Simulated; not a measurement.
## Collinear magnetic orders of Si2Ni

A self-consistent run ends on one state, which hangs on the start. Several orders of Si2Ni are therefore started and their energies compared.

Calculated with an electronic-structure code; PBEsol; plane-wave spin-polarised DFT, collinear, default PAW files, self-consistent single point.

Report form: the programs' logs are mostly left out.

### 1. The starting structure

Symmetry: Fm-3m, No. 225, cubic system. The conventional cell has a = 5.406 Å, b = 5.406 Å, c = 5.406 Å, α = 90.00°, β = 90.00°, γ = 90.00°. Nearest to Si lie 4 Ni at 2.34 Å. Ni has 8 Si at 2.34 Å nearest. Farther neighbours are not listed.

### 2. Start 1: ferro +

The first start has every moment pointing the same way.

input.yaml reads:

```yaml
crystal:
  lattice:
    - [0.0, 2.703, 2.703]
    - [2.703, 0.0, 2.703]
    - [2.703, 2.703, 0.0]
  atoms:
    - { symbol: Si, position: [0.25, 0.25, 0.25] }
    - { symbol: Si, position: [0.75, 0.75, 0.75] }
    - { symbol: Ni, position: [0.0, 0.0, 0.0], spin: 1.0 }
magnetization:
  spin_polarized: true
kpoints:
  mp_grid: { grid: [12, 12, 12] }
hamiltonian:
  xc: pbesol
scf:
  occupations: { method: fermi_dirac, width: 0.15 }
  lower_state_search: "off"
checkpoint:
  write: ground.run
  compress: false
  write_wavefunctions: false
  write_every: 100000
```

Started as:

```console
$ dft run input.yaml --threads 2 --pin off --max-ram 5120MiB --backend cpu --events-out ev --progress --plain --runs-dir out
```

The job ended after 5.8 s (2 threads of Arm Neoverse V1, shared host; peak memory 0.35 GiB; 10 s of CPU time).

The site moment vanishes on all atoms.

The run ends non-magnetic by the rule used here (no moment over 0.15 μB; the largest is 0.000).

### 3. Start 2: antiferro q=(0,0,1/2) +−

Wavevectors q are in fractions of the reciprocal vectors of the first cell as typed.

Now an order with opposed moments, at the same cutoff and smearing.

The cell is doubled to 6 atoms to hold this order.

input.yaml, the sections that differ from step 2:

```yaml
crystal:
  lattice:
    - [0.0, 2.703, 2.703]
    - [2.703, 0.0, 2.703]
    - [5.406, 5.406, 0.0]
  atoms:
    - { symbol: Si, position: [0.25, 0.25, 0.125] }
    - { symbol: Si, position: [0.25, 0.25, 0.625] }
    - { symbol: Si, position: [0.75, 0.75, 0.375] }
    - { symbol: Si, position: [0.75, 0.75, 0.875] }
    - { symbol: Ni, position: [0.0, 0.0, 0.0], spin: 1.0 }
    - { symbol: Ni, position: [0.0, 0.0, 0.5], spin: -1.0 }
kpoints:
  mp_grid: { grid: [12, 12, 6] }
output:
  write_density: true
  write_potential: true
  elf: true
  volumetric_format: npy
# magnetization, hamiltonian, scf, checkpoint: as in step 2
```

The job ended after 15 s (2 threads; peak memory 0.58 GiB; 29 s of CPU time).

The site moment vanishes on all atoms.

The run ends non-magnetic by the rule used here (no moment over 0.15 μB; the largest is 0.000).

### 4. Start 3: antiferro q=(0,1/2,1/2) +−

The density is converged from the given moments; the state reached depends on that start.

This order needs a doubled cell of 6 atoms.

This run holds the same structure in another cell (b 3.823 → 7.645 Å, c 7.645 → 6.621 Å, α 60.0 → 30.0°, β 60.0 → 54.7°).

input.yaml, the sections that differ from step 3:

```yaml
crystal:
  lattice:
    - [0.0, 2.703, 2.703]
    - [5.406, 0.0, 5.406]
    - [5.406, 2.703, 2.703]
  atoms:
    - { symbol: Si, position: [0.25, 0.0, 0.25] }
    - { symbol: Si, position: [0.25, 0.5, 0.25] }
    - { symbol: Si, position: [0.75, 0.0, 0.75] }
    - { symbol: Si, position: [0.75, 0.5, 0.75] }
    - { symbol: Ni, position: [0.0, 0.0, 0.0], spin: 1.0 }
    - { symbol: Ni, position: [0.0, 0.5, 0.0], spin: -1.0 }
kpoints:
  mp_grid: { grid: [12, 6, 12] }
# magnetization, hamiltonian, scf, checkpoint: as in step 3
# output: removed
```

It took 14 s on 2 threads; peak memory 0.59 GiB.

The site moment vanishes on all atoms.

The run ends non-magnetic by the rule used here (no moment over 0.15 μB; the largest is 0.000).

### 5. Summary of results

```
lowest state found        : non-magnetic
starts that kept a moment : 0 of 3
```

None of the 3 starts keeps a moment, so these runs find no magnetism at this level; orders in larger cells may still exist. The runs' energies spread over 0.0012 meV an atom.

What this leaves open: Only free energies at a smearing of 0.15 eV are compared; with states at the Fermi level the differences shift at zero width. Only 1 distinct collinear end states were compared; further patterns, canted and longer-period orders are not in the ranking. The cell is a database entry; whether it is the phase that this substance takes at low temperature was not checked, so the results belong to this structure alone. The program's own search for lower states was off in the run that this rests on.

[Logs and program files are shortened in this print: banners, set-up blocks, solver, clock and traceback lines can be left out without a mark of their own.]

[Logs are printed without paths, hosts, clocks, repeated set-up lines and the standing remarks that a program may print on its own settings, such as how far it seeks lower states.]

[Hosts, paths, dates, database ids (printed as entryN), source tags and the programs' standing remarks are cut or masked in the printed files.]

[Where a cell is said to come from a database of computed structures, the database is the Materials Project.]
